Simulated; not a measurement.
## SiC (Moissanite 3C, F-43m): optical mode 2 T2, singlet against strain, fitted and tested on a withheld row

System: SiC (Moissanite 3C, F-43m), 1 C and 1 Si in the cell. From the study “SiC (Moissanite 3C, F-43m) under uniaxial strain along [001]”.

Method: DFT PBE, scalar-relativistic, plane waves, PAW; PAW set soft_1. Settings shared by all rows: cutoff 420 eV. These are harmonic frequencies at zero temperature: anharmonic shifts, linewidths and thermal expansion are left out. Only the zone centre was solved, so an instability at another wavevector cannot show here.

Without the LO-TO term; optical modes are counted from below at rest and tracked from member to member by their patterns, and modes that stay within 0.3 cm⁻¹ of each other stand once; labels, where given, are those at rest; the edges not held and the atoms are relaxed in each cell.

The table, with one value held back:

```csv
strain (%),"optical mode 2 T2, singlet (cm⁻¹)"
-4,781.32
-3,780.80
-2,779.56
-1,777.60
0,?
1,771.47
2,767.31
3,762.41
4,756.79
```

Choose a law, fit it, and give the withheld optical mode 2 T2, singlet (strain = 0 %).

**Law.** A mode that keeps its pattern shifts smoothly with strain, linearly at first; a cubic holds the slope and its change. In symbols, ω = c0 + c1 x + c2 x² + c3 x³, x in %, with optical mode 2 T2, singlet in cm⁻¹.

**Fit.** Least squares on 8 rows gives c0 = 774.897, c1 = -3.0627, c2 = -0.36531 and c3 = -2.2727e-4.

```csv
strain (%),computed,fit,computed − fit
-4,781.32,781.317,0.003
-3,780.80,780.803,-0.003
-2,779.56,779.563,-0.003
-1,777.60,777.595,0.005
1,771.47,771.469,0.001
2,767.31,767.309,0.001
3,762.41,762.415,-0.005
4,756.79,756.787,0.003
```

At zero strain the mode shifts by -3.06 cm⁻¹, or -0.395 %, for each percent of strain.

**Prediction.** At strain = 0 % the law predicts 774.897 cm⁻¹. The computed value is 774.91 cm⁻¹, 0.013 above the prediction (under 0.1 % of it). The row lies between fitted rows, so this is an interpolation. The miss is 3.8 times the rms residual of the fit, 0.003.

Wall times in the study that this comes from, which may hold more runs than are used here (PBE, SiC, 2 atoms, cutoff 420 eV), all on 4 threads of Arm Neoverse V2, shared host:

| run | k-mesh | runs | wall time |
| --- | --- | --- | --- |
| cell relaxation | 10×10×10 | 1 | 1.9 s |
| cell relaxation | 12×12×12 | 9 | 0.94 to 4.7 s each |
| DFPT phonons | 12×12×12 | 9 | 8.6 to 27 s each |

[Logs are printed without paths, hosts, clocks, repeated set-up lines and the standing remarks that a program may print on its own settings, such as how far it seeks lower states.]

[Hosts, paths, dates, database ids (printed as entryN), source tags and the programs' standing remarks are cut or masked in the printed files.]
